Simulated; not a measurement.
# ZnO (P6_3mc): F_O, q = +1

One charge state (+1) of a substitutional impurity in ZnO (P6_3mc), run in a cell of 72 host atoms with 1 O taken out and 1 F put in.

Calculated with an electronic-structure code; plane-wave PAW DFT, r2SCAN; relaxation and single points of a defect supercell at fixed charge in a uniform background.

## 1. The starting structure

The cell holds 72 atoms: 36 Zn, 35 O and 1 F. Cell: a = 9.705 Å, b = 9.705 Å, c = 10.424 Å, α = 90.0°, β = 90.0°, γ = 120.0°. It derives from ZnO (space group P6_3mc). Nearest the centre at fractional (0.556, 0.444, 0.440): F35 at 0.00 Å, Zn30 at 1.97 Å, Zn62 at 1.97 Å, Zn38 at 1.97 Å, Zn33 at 1.98 Å, O32 at 3.21 Å, O28 at 3.21 Å, O64 at 3.21 Å. The cell carries charge +1.

The host's dielectric constants go in as inputs: (5.30, 5.30, 5.34) for the electrons alone, (10.07, 10.07, 10.93) with the ions, from a response run on this crystal (DFPT, PBEsol) at that run's own cell.

The cell's shortest repeat is 9.7 Å.

## 2. Relaxing the atoms, r2SCAN

Each atom starts 0.05 Å or so off its site in a random direction: a symmetric start keeps its symmetry, and would miss off-centre moves and Jahn–Teller distortions. Forces are taken at one point at (¼, ¼, ¼). The cell holds 1 electron fewer than the neutral one, with a uniform background that keeps it neutral on the whole.

The input, qp1.relax/input.yaml:

```yaml
crystal:
  lattice:
    - [9.70468648, 0.0, 0.0]
    - [-4.85234324, 8.40450503, 0.0]
    - [0.0, 0.0, 10.424417]
  atoms:
    - { symbol: Zn, position: [0.22222222, 0.11111111, 0.25020876] }
    - { symbol: Zn, position: [0.11111111, 0.22222222, 0.00020876] }
    - { symbol: O, position: [0.22222222, 0.11111111, 0.43994624] }
    - { symbol: O, position: [0.11111111, 0.22222222, 0.18994624] }
    - { symbol: Zn, position: [0.22222222, 0.11111111, 0.75020876] }
    - { symbol: Zn, position: [0.11111111, 0.22222222, 0.50020876] }
    - { symbol: O, position: [0.22222222, 0.11111111, 0.93994624] }
    - { symbol: O, position: [0.11111111, 0.22222222, 0.68994624] }
    - { symbol: Zn, position: [0.22222222, 0.44444444, 0.25020876] }
    - { symbol: Zn, position: [0.11111111, 0.55555556, 0.00020876] }
    - { symbol: O, position: [0.22222222, 0.44444444, 0.43994624] }
    - { symbol: O, position: [0.11111111, 0.55555556, 0.18994624] }
    - { symbol: Zn, position: [0.22222222, 0.44444444, 0.75020876] }
    - { symbol: Zn, position: [0.11111111, 0.55555556, 0.50020876] }
    - { symbol: O, position: [0.22222222, 0.44444444, 0.93994624] }
    - { symbol: O, position: [0.11111111, 0.55555556, 0.68994624] }
    - { symbol: Zn, position: [0.22222222, 0.77777778, 0.25020876] }
    - { symbol: Zn, position: [0.11111111, 0.88888889, 0.00020876] }
    - { symbol: O, position: [0.22222222, 0.77777778, 0.43994624] }
    - { symbol: O, position: [0.11111111, 0.88888889, 0.18994624] }
    - { symbol: Zn, position: [0.22222222, 0.77777778, 0.75020876] }
    - { symbol: Zn, position: [0.11111111, 0.88888889, 0.50020876] }
    - { symbol: O, position: [0.22222222, 0.77777778, 0.93994624] }
    - { symbol: O, position: [0.11111111, 0.88888889, 0.68994624] }
    - { symbol: Zn, position: [0.55555556, 0.11111111, 0.25020876] }
    - { symbol: Zn, position: [0.44444444, 0.22222222, 0.00020876] }
    - { symbol: O, position: [0.55555556, 0.11111111, 0.43994624] }
    - { symbol: O, position: [0.44444444, 0.22222222, 0.18994624] }
    - { symbol: Zn, position: [0.55555556, 0.11111111, 0.75020876] }
    - { symbol: Zn, position: [0.44444444, 0.22222222, 0.50020876] }
    - { symbol: O, position: [0.55555556, 0.11111111, 0.93994624] }
    - { symbol: O, position: [0.44444444, 0.22222222, 0.68994624] }
    - { symbol: Zn, position: [0.55555556, 0.44444444, 0.25020876] }
    - { symbol: Zn, position: [0.44444444, 0.55555556, 0.00020876] }
    - { symbol: F, position: [0.55555556, 0.44444444, 0.43994624] }
    - { symbol: O, position: [0.44444444, 0.55555556, 0.18994624] }
    - { symbol: Zn, position: [0.55555556, 0.44444444, 0.75020876] }
    - { symbol: Zn, position: [0.44444444, 0.55555556, 0.50020876] }
    - { symbol: O, position: [0.55555556, 0.44444444, 0.93994624] }
    - { symbol: O, position: [0.44444444, 0.55555556, 0.68994624] }
    - { symbol: Zn, position: [0.55555556, 0.77777778, 0.25020876] }
    - { symbol: Zn, position: [0.44444444, 0.88888889, 0.00020876] }
    - { symbol: O, position: [0.55555556, 0.77777778, 0.43994624] }
    - { symbol: O, position: [0.44444444, 0.88888889, 0.18994624] }
    - { symbol: Zn, position: [0.55555556, 0.77777778, 0.75020876] }
    - { symbol: Zn, position: [0.44444444, 0.88888889, 0.50020876] }
    - { symbol: O, position: [0.55555556, 0.77777778, 0.93994624] }
    - { symbol: O, position: [0.44444444, 0.88888889, 0.68994624] }
    - { symbol: Zn, position: [0.88888889, 0.11111111, 0.25020876] }
    - { symbol: Zn, position: [0.77777778, 0.22222222, 0.00020876] }
    - { symbol: O, position: [0.88888889, 0.11111111, 0.43994624] }
    - { symbol: O, position: [0.77777778, 0.22222222, 0.18994624] }
    - { symbol: Zn, position: [0.88888889, 0.11111111, 0.75020876] }
    - { symbol: Zn, position: [0.77777778, 0.22222222, 0.50020876] }
    - { symbol: O, position: [0.88888889, 0.11111111, 0.93994624] }
    - { symbol: O, position: [0.77777778, 0.22222222, 0.68994624] }
    - { symbol: Zn, position: [0.88888889, 0.44444444, 0.25020876] }
    - { symbol: Zn, position: [0.77777778, 0.55555556, 0.00020876] }
    - { symbol: O, position: [0.88888889, 0.44444444, 0.43994624] }
    - { symbol: O, position: [0.77777778, 0.55555556, 0.18994624] }
    - { symbol: Zn, position: [0.88888889, 0.44444444, 0.75020876] }
    - { symbol: Zn, position: [0.77777778, 0.55555556, 0.50020876] }
    - { symbol: O, position: [0.88888889, 0.44444444, 0.93994624] }
    - { symbol: O, position: [0.77777778, 0.55555556, 0.68994624] }
    - { symbol: Zn, position: [0.88888889, 0.77777778, 0.25020876] }
    - { symbol: Zn, position: [0.77777778, 0.88888889, 0.00020876] }
    - { symbol: O, position: [0.88888889, 0.77777778, 0.43994624] }
    - { symbol: O, position: [0.77777778, 0.88888889, 0.18994624] }
    - { symbol: Zn, position: [0.88888889, 0.77777778, 0.75020876] }
    - { symbol: Zn, position: [0.77777778, 0.88888889, 0.50020876] }
    - { symbol: O, position: [0.88888889, 0.77777778, 0.93994624] }
    - { symbol: O, position: [0.77777778, 0.88888889, 0.68994624] }
  host:
    repeats: [3, 3, 2]
    atoms:
      - { symbol: Zn, position: [0.66666667, 0.33333333, 0.50041752] }
      - { symbol: Zn, position: [0.33333333, 0.66666667, 0.00041752] }
      - { symbol: O, position: [0.66666667, 0.33333333, 0.87989248] }
      - { symbol: O, position: [0.33333333, 0.66666667, 0.37989248] }
total_charge: 1
basis:
  ecutwfc: 500
  xc_grid: 2
hamiltonian:
  xc: r2scan
  pseudopotentials: { kind: paw, paw: { folder: soft_1 } }
kpoints:
  mp_grid: { grid: [1, 1, 1], shift: [0.25, 0.25, 0.25] }
scf:
  occupations: { method: fixed }
  max_iter: 60
output:
  forces: true
  charged_corrections:
    epsilon: [5.3, 5.3, 5.34]
    static_epsilon: [10.07, 10.07, 10.93]
    defect_position: [0.555556, 0.444444, 0.439946]
relax:
  f_tol: 0.02
  max_steps: 80
  random_displacement: { amplitude: 0.05, seed: 9250 }
checkpoint:
  write: "../qp1.relax.run"
  compress: false
  write_wavefunctions: true
  write_every: 100000
```

On the command line:

```bash
> dft run input.yaml --threads 4 --pin off --max-ram 15073MiB --backend cpu --events-out ev --progress --plain --runs-dir out
```

Numbers of over 12 decimals in the logs are rounded to 6 here.

The log of the run:

```text
[... repeated set-up lines and file paths are left out, and long positions are rounded to six places ...]
Engine: dft, aarch64-unknown-linux-gnu
Pseudopotentials: kind: paw
Pseudopotential: Zn, paw, valence charge 12, recommended cutoff 500 eV (meta_gga), soft_1/Zn.paw
Pseudopotential: O, paw, valence charge 6, recommended cutoff 500 eV (meta_gga), soft_1/O.paw
Pseudopotential: F, paw, valence charge 7, recommended cutoff 500 eV (meta_gga), soft_1/F.paw
Functional definition: r2SCAN
  parameter k0 = 0.174
  parameter k1 = 0.065
  parameter a1 = 4.9479
  exchange = r2scan_x(k0 = k0, k1 = k1, a1 = a1)
  correlation = r2scan_c
Crystal: 72 atoms, lattice volume = 850.248 Å³
Basis set: ecut = 500 eV, 21561 PW (Γ), exchange–correlation on 144×144×160 points (8 copies of the dense FFT grid, shifted against one another)
Bands: 396, of which v1, the nominal top of the filled ones, is band 324 counted from 1 (323 counted from 0)
Symmetry: 1 space group operations
k-points: 1
Non-local potential: Zn, projectors of the file, l = 0: 2, l = 1: 2, l = 2: 3, l = 3: 1
Non-local potential: O, projectors of the file, l = 0: 2, l = 1: 2, l = 2: 1
Non-local potential: F, projectors of the file, l = 0: 2, l = 1: 2, l = 2: 1
PAW form: soft (Blöchl's): semilocal exchange-correlation on the pseudo side does not see the compensation charge
PAW frozen core: Zn, regenerated for the run's functional (the file was generated under x = pbe(κ = 0.804, μ = 0.219515), c = pbe(β = 0.066725))
PAW frozen core: O, regenerated for the run's functional (the file was generated under x = pbe(κ = 0.804, μ = 0.219515), c = pbe(β = 0.066725))
PAW frozen core: F, regenerated for the run's functional (the file was generated under x = pbe(κ = 0.804, μ = 0.219515), c = pbe(β = 0.066725))
PAW one-centre angular grid: Zn, 590 points (default); XC on 160 Gauss nodes
PAW one-centre angular grid: O, 302 points (default); XC on 160 Gauss nodes
PAW one-centre angular grid: F, 302 points (default); XC on 160 Gauss nodes
Initial density: superposition of atomic densities (chi_scale 0.1, normalization cell, long waves kept (reshape's long-wave potential 0.39 eV rms))
Initial wavefunctions: pseudopotential atomic-orbital guess
Functional: x = r2scan, c = r2scan; τ floored in thin density (d = 2e-4 eV/Å³)
SCF iter   1: F=—  HF=-140497.349637 eV  |F-HF|=—  |Δ(HF+E_count)|=         —  Δρ=1.46e-1  dr2=1.22e2  dr2_τ=2.43e0  ethr=3.10e-3  ⟨swp⟩=5.0  Hψ=1445  notcnv=0  defer=69
preconditioner: auto → Resta (q_TF=auto, 2.608 Å⁻¹)  ε∞=5.7  [insulator: Δε(μ)=1.282 eV  Ē_g=15.002 eV  n_scr=242 (ndim 8)  ℏωp=32.4 eV  f_vac=0.000  ε∞_Penn≈5.7]
SCF iter   2: F=—  HF=-140468.628293 eV  |F-HF|=—  |Δ(HF+E_count)|=    2.87e1  Δρ=4.12e-2  dr2=1.20e1  dr2_τ=1.01e0  ethr=3.10e-3  ⟨swp⟩=4.0  Hψ=1345  notcnv=0  defer=69
SCF iter   3: F=—  HF=-140466.535559 eV  |F-HF|=—  |Δ(HF+E_count)|=    2.09e0  Δρ=2.35e-2  dr2=5.13e0  dr2_τ=1.11e-1  ethr=1.86e-3  ⟨swp⟩=2.0  Hψ=760  notcnv=0  defer=68
SCF iter   4: F=—  HF=-140466.186817 eV  |F-HF|=—  |Δ(HF+E_count)|=   3.49e-1  Δρ=1.03e-2  dr2=6.12e-1  dr2_τ=1.63e-2  ethr=7.92e-4  ⟨swp⟩=3.0  Hψ=761  notcnv=0  defer=70
SCF iter   5: F=—  HF=-140466.381822 eV  |F-HF|=—  |Δ(HF+E_count)|=   1.95e-1  Δρ=6.22e-3  dr2=2.09e-1  dr2_τ=1.55e-2  ethr=9.44e-5  ⟨swp⟩=3.0  Hψ=761  notcnv=0  defer=70
SCF iter   6: F=—  HF=-140466.296619 eV  |F-HF|=—  |Δ(HF+E_count)|=   8.52e-2  Δρ=2.13e-3  dr2=2.32e-2  dr2_τ=2.12e-3  ethr=3.23e-5  ⟨swp⟩=3.0  Hψ=759  notcnv=0  defer=70
SCF iter   7: F=—  HF=-140466.301453 eV  |F-HF|=—  |Δ(HF+E_count)|=   4.83e-3  Δρ=6.79e-4  dr2=2.80e-3  dr2_τ=1.92e-4  ethr=3.58e-6  ⟨swp⟩=3.0  Hψ=657  notcnv=0  defer=70
SCF iter   8: F=—  HF=-140466.302665 eV  |F-HF|=—  |Δ(HF+E_count)|=   1.21e-3  Δρ=4.30e-4  dr2=1.07e-3  dr2_τ=8.67e-5  ethr=4.33e-7  ⟨swp⟩=2.0  Hψ=653  notcnv=0  defer=70
SCF iter   9: F=—  HF=-140466.302362 eV  |F-HF|=—  |Δ(HF+E_count)|=   3.02e-4  Δρ=1.67e-4  dr2=1.42e-4  dr2_τ=8.67e-6  ethr=1.65e-7  ⟨swp⟩=2.0  Hψ=652  notcnv=0  defer=70
SCF iter  10: F=—  HF=-140466.302342 eV  |F-HF|=—  |Δ(HF+E_count)|=   2.06e-5  Δρ=4.79e-5  dr2=1.75e-5  dr2_τ=7.99e-7  ethr=2.19e-8  ⟨swp⟩=2.0  Hψ=652  notcnv=0  defer=70
SCF iter  11: F=-140466.302341 eV  HF=-140466.302342 eV  |F-HF|=6.08e-7  |Δ(HF+E_count)|=   3.26e-8  Δρ=1.86e-5  dr2=3.12e-6  dr2_τ=1.71e-7  ethr=1.54e-9  ⟨swp⟩=4.0  Hψ=1238  notcnv=0
SCF 1 converged in 11 iterations: F = -140466.302341 eV  dr2 = 3.12e-6
  greatest PAW one-centre occupation: 0.988 electrons in one spin orbital (limit 2), on the Zn atom at site 32 (counted from 0), in its partial waves of l = 2
relax step   1: F+E_penalty+E_count = -140466.30234136 eV  Δ(F+E_penalty+E_count) = +0.000e0 eV  max|allowed force component| = 2.177e0 eV/Å  Δτ_max = 0.0000 Å  (11 SCF iters, dr2 threshold 1.00e-5 eV, accepted)
[... the SCF cycles and remarks between the steps are left out from here to the last step ...]
relax step   2: F+E_penalty+E_count = -140467.22945084 eV  Δ(F+E_penalty+E_count) = -9.271e-1 eV  max|allowed force component| = 1.319e0 eV/Å  Δτ_max = 0.0649 Å  (6 SCF iters, dr2 threshold 1.00e-4 eV, accepted)
relax step   3: F+E_penalty+E_count = -140467.86986206 eV  Δ(F+E_penalty+E_count) = -6.404e-1 eV  max|allowed force component| = 7.376e-2 eV/Å  Δτ_max = 0.1315 Å  (7 SCF iters, dr2 threshold 1.00e-4 eV, accepted)
relax step   4: F+E_penalty+E_count = -140467.87528716 eV  Δ(F+E_penalty+E_count) = -5.425e-3 eV  max|allowed force component| = 3.329e-2 eV/Å  Δτ_max = 0.0134 Å  (8 SCF iters, accepted)
SCF iter   1: F=—  HF=-140467.873022 eV  |F-HF|=—  |Δ(HF+E_count)|=         —  Δρ=6.55e-4  dr2=1.66e-3  dr2_τ=6.91e-3  ethr=2.18e-6  ⟨swp⟩=5.0  Hψ=897  notcnv=0  defer=70
SCF iter   2: F=—  HF=-140467.874747 eV  |F-HF|=—  |Δ(HF+E_count)|=   1.72e-3  Δρ=3.37e-4  dr2=3.76e-4  dr2_τ=1.06e-5  ethr=2.56e-7  ⟨swp⟩=2.0  Hψ=758  notcnv=0  defer=70
SCF iter   3: F=—  HF=-140467.874728 eV  |F-HF|=—  |Δ(HF+E_count)|=   1.94e-5  Δρ=6.80e-5  dr2=2.03e-5  dr2_τ=1.80e-6  ethr=5.80e-8  ⟨swp⟩=2.0  Hψ=616  notcnv=0  defer=67
SCF iter   4: F=—  HF=-140467.875433 eV  |F-HF|=—  |Δ(HF+E_count)|=   7.05e-4  Δρ=2.92e-5  dr2=4.04e-6  dr2_τ=2.13e-7  ethr=3.14e-9  ⟨swp⟩=2.0  Hψ=654  notcnv=0  defer=66
SCF iter   5: F=—  HF=-140467.875431 eV  |F-HF|=—  |Δ(HF+E_count)|=   1.27e-6  Δρ=8.52e-6  dr2=6.24e-7  dr2_τ=2.38e-8  ethr=6.24e-10  ⟨swp⟩=2.0  Hψ=654  notcnv=0  defer=66
SCF iter   6: F=—  HF=-140467.875432 eV  |F-HF|=—  |Δ(HF+E_count)|=   1.64e-7  Δρ=4.72e-6  dr2=1.69e-7  dr2_τ=1.60e-8  ethr=1.54e-11  ⟨swp⟩=4.0  Hψ=1336  notcnv=0
SCF iter   7: F=-140467.875431 eV  HF=-140467.875431 eV  |F-HF|=2.91e-10  |Δ(HF+E_count)|=   2.71e-8  Δρ=1.08e-6  dr2=8.04e-9  dr2_τ=4.46e-10  ethr=1.54e-11  ⟨swp⟩=4.0  Hψ=1334  notcnv=0
SCF 5 converged in 7 iterations: F = -140467.875431 eV  dr2 = 8.04e-9
relax step   5: F+E_penalty+E_count = -140467.87543148 eV  Δ(F+E_penalty+E_count) = -1.443e-4 eV  max|allowed force component| = 1.575e-2 eV/Å  Δτ_max = 0.0096 Å  (7 SCF iters, accepted)
NSCF: frozen V_eff on 1 k-points
the band table was solved once a step of the walk had ended and its energy, with any forces and stress, was formed, with the checks that follow a solve (1555 applications of the Hamiltonian). They found nothing against the state; [...]
iter 1 solved again at ethr=1.25e-12 eV; its pass at ethr=3.10e-3 eV (dr2=8.09e-9 eV) is discarded
SCF iter   1: F=—  HF=-140467.875431 eV  |F-HF|=—  |Δ(HF+E_count)|=         —  Δρ=1.08e-6  dr2=8.02e-9  dr2_τ=4.45e-10  ethr=1.25e-12  ⟨swp⟩=2.0  Hψ=1419  notcnv=0
SCF iter   2: F=-140467.875431 eV  HF=-140467.875431 eV  |F-HF|=2.33e-10  |Δ(HF+E_count)|=   1.80e-9  Δρ=6.11e-7  dr2=3.68e-9  dr2_τ=1.17e-10  ethr=1.24e-12  ⟨swp⟩=3.0  Hψ=839  notcnv=0
SCF 6 converged in 2 iterations: F = -140467.875431 eV  dr2 = 3.68e-9
NSCF: frozen V_eff on 1 k-points
the band table was solved once a step of the walk had ended and its energy, with any forces and stress, was formed, with the checks that follow a solve (1113 applications of the Hamiltonian). They found nothing against the state; [...]
SCF converged after 2 iterations
Free energy (F): -140467.875431 eV
Harris-Foulkes:  -140467.875431 eV  (|F-HF|=2.33e-10)
Internal energy: -140467.875431 eV  (E = F + TS)
E sigma→0 (E₀):  -140467.875431 eV
Fermi energy:    6.717821 eV
--- Per-component energies (eV) ---
  E_band       = 826.215577
  E_kinetic    = 11357.505614
  E_local      = -80308.906257  (includes V_loc(G=0)·N_el)
  E_nonlocal   = 31842.262832
  E_hartree    = 30292.449772
  E_xc         = -5041.470337
  E_vxc        = -5482.928977  (∫ρ·V_xc dr)
  E_paw        = -75044.537320  (= ΣΔE_a)
  E_vpaw       = -17490.477345  (= ΣTr[D̂ρ^β])
  E_aug_tail   = 0.011643  (compensation charges beyond the density's cutoff)
  E_vtau       = 323.848939  (kinetic-family band-sum trace: ∫τ·v_τ [+ j·A + Jᵃ·Aᵃ] dr)
  E_ewald      = -53557.467840
  E_core_change = -7.723538  (= ΣΔE_core)
  E_smearing   = -0.000000  (= −TS)
  E_closure    = -0.000000  (closes the sum)
  E_deformation_potential = 14.118851  (in the stress; not in F)
  Σ components = -140467.875431   (vs F -140467.875431, Δ=0.00e0)
--- Forces (eV/Å), atoms counted from 1 ---
  atom   1  Zn    -0.00383650    -0.00202625     0.00019356
  atom   2  Zn     0.00310884     0.00009167    -0.00302857
  [... 25 atoms left out ...]
  atom  28  O     -0.00048061     0.00717685     0.00158996
  [... 1 atom left out ...]
  atom  30  Zn     0.00429352    -0.00193185     0.00484934
  [... 1 atom left out ...]
  atom  32  O     -0.00010331     0.00116734    -0.00010202
  atom  33  Zn    -0.00506358     0.00002135     0.00433894
  [... 1 atom left out ...]
  atom  35  F     -0.00054919     0.00122057    -0.01541134
  [... 2 atoms left out ...]
  atom  38  Zn     0.00374518     0.00031546     0.00611469
  [... 1 atom left out ...]
  atom  40  O     -0.00011327    -0.00043588    -0.00167537
  [... 19 atoms left out ...]
  atom  60  O     -0.00551730    -0.00269896     0.00226766
  [... 1 atom left out ...]
  atom  62  Zn     0.00511905     0.00127664     0.00487016
  [... 1 atom left out ...]
  atom  64  O     -0.00106686    -0.00001388    -0.00062307
  [... 8 atoms left out ...]
  max |Σ_I F_I| component: 2.44e-2 eV/Å
--- Charged-cell corrections in eV (Makov–Payne, q = +1.000 e, ε = [10.070, 10.070, 10.930]) ---
  F (periodic)     = -140467.875431  (uncorrected; the corrections below are reported, never added to it)
  E_corr1          = +0.209311  (monopole, q²α_M/2ε̄L, of the cell on which ε is isotropic)
  F Makov-Payne    = -140467.666120  (F + E_corr1; no measured alignment; for a localised charge, not one spread in a band: unchecked)
  no potential alignment in this run, which stands beside a crystal: run the host's input off dft write-host-input, and read the two finished runs by dft place-levels (neither reads a slab, a wire or a sheet, whose cell leaves a vacuum)
--- Band table (eV) ---
  k-point 0: bands = ["-18.1150", "-12.1179", "-12.0067", "-11.9982", [... 388 left out ...] "17.6734", "17.7732", "17.8260", "17.8417"]
--- Relaxed structure (5 steps of the walk, 5 accepted, 0 SCFs on fresh bases) ---
  F+E_penalty+E_count = -140467.87543148 eV   max|allowed force component| = 1.575e-2 eV/Å
  atoms:
    - { symbol: Zn, position: [0.220934, 0.109625, 0.248842] }
    - { symbol: Zn, position: [0.110212, 0.221579, 0.000184] }
    [... 25 atoms left out ...]
    - { symbol: O, position: [0.444236, 0.220492, 0.191428] }
    [... 1 atom left out ...]
    - { symbol: Zn, position: [0.433768, 0.201114, 0.506470] }
    [... 1 atom left out ...]
    - { symbol: O, position: [0.445218, 0.222404, 0.690986] }
    - { symbol: Zn, position: [0.556012, 0.443718, 0.230160] }
    [... 1 atom left out ...]
    - { symbol: F, position: [0.555506, 0.443966, 0.441559] }
    [... 2 atoms left out ...]
    - { symbol: Zn, position: [0.433681, 0.565778, 0.506711] }
    [... 1 atom left out ...]
    - { symbol: O, position: [0.445246, 0.554505, 0.691012] }
    [... 19 atoms left out ...]
    - { symbol: O, position: [0.779220, 0.555448, 0.191439] }
    [... 1 atom left out ...]
    - { symbol: Zn, position: [0.798250, 0.565655, 0.506481] }
    [... 1 atom left out ...]
    - { symbol: O, position: [0.777400, 0.554542, 0.691030] }
    [... 8 atoms left out ...]
```

The job ended after 3.3 min (4 threads of Arm Neoverse V2, shared host; peak memory 2.8 GiB; 13 min of CPU time).

Step by step:

| step | energy less that of the first step (eV) | largest force component (eV/Å) |
| --- | --- | --- |
| 1 | 0.0000 | 2.1765 |
| 2 | -0.9271 | 1.3187 |
| 3 | -1.5675 | 0.0738 |
| 4 | -1.5729 | 0.0333 |
| 5 | -1.5731 | 0.0157 |

The atoms that moved most (Å, from the sites as typed, ahead of the random displacement, the mean shift of all atoms taken out):

| atom | dx | dy | dz | length |
| --- | --- | --- | --- | --- |
| Zn33 | 0.004 | -0.002 | -0.211 | 0.211 |
| Zn38 | -0.158 | 0.090 | 0.066 | 0.193 |
| Zn30 | -0.005 | -0.173 | 0.063 | 0.184 |
| Zn62 | 0.146 | 0.089 | 0.063 | 0.182 |
| O39 | -0.003 | 0.001 | 0.030 | 0.030 |
| Zn37 | 0.005 | -0.002 | 0.029 | 0.029 |
| Zn34 | -0.021 | 0.011 | -0.012 | 0.026 |
| Zn57 | 0.016 | -0.010 | -0.016 | 0.025 |

The largest force component ends at 0.0157 eV/Å, within the tolerance of 0.02 eV/Å. The energy fell by 1.57 eV, counted from the randomly displaced start.

Neighbours of F35 at the end:

| atom | distance (Å) |
| --- | --- |
| Zn62 | 2.149 |
| Zn30 | 2.150 |
| Zn38 | 2.157 |
| Zn33 | 2.204 |
| O40 | 3.195 |
| O32 | 3.198 |
| O64 | 3.200 |
| O36 | 3.209 |
| O28 | 3.213 |
| O60 | 3.215 |
| O59 | 3.230 |
| O27 | 3.230 |
| O3 | 3.232 |
| O67 | 3.233 |
| O11 | 3.233 |
| O43 | 3.233 |

[end of part 1 of 2]

[Logs are printed without paths, hosts, clocks, repeated set-up lines and the standing remarks that a program may print on its own settings, such as how far it seeks lower states.]

[Hosts, paths, dates, database ids (printed as entryN), source tags and the programs' standing remarks are cut or masked in the printed files.]

[A defect's name tells the site on which it was built; relaxed atoms can leave that site.]

[For some hosts the program warned that the k-mesh of the response run may be too coarse for force constants and the static dielectric constant; such warnings are not shown here.]
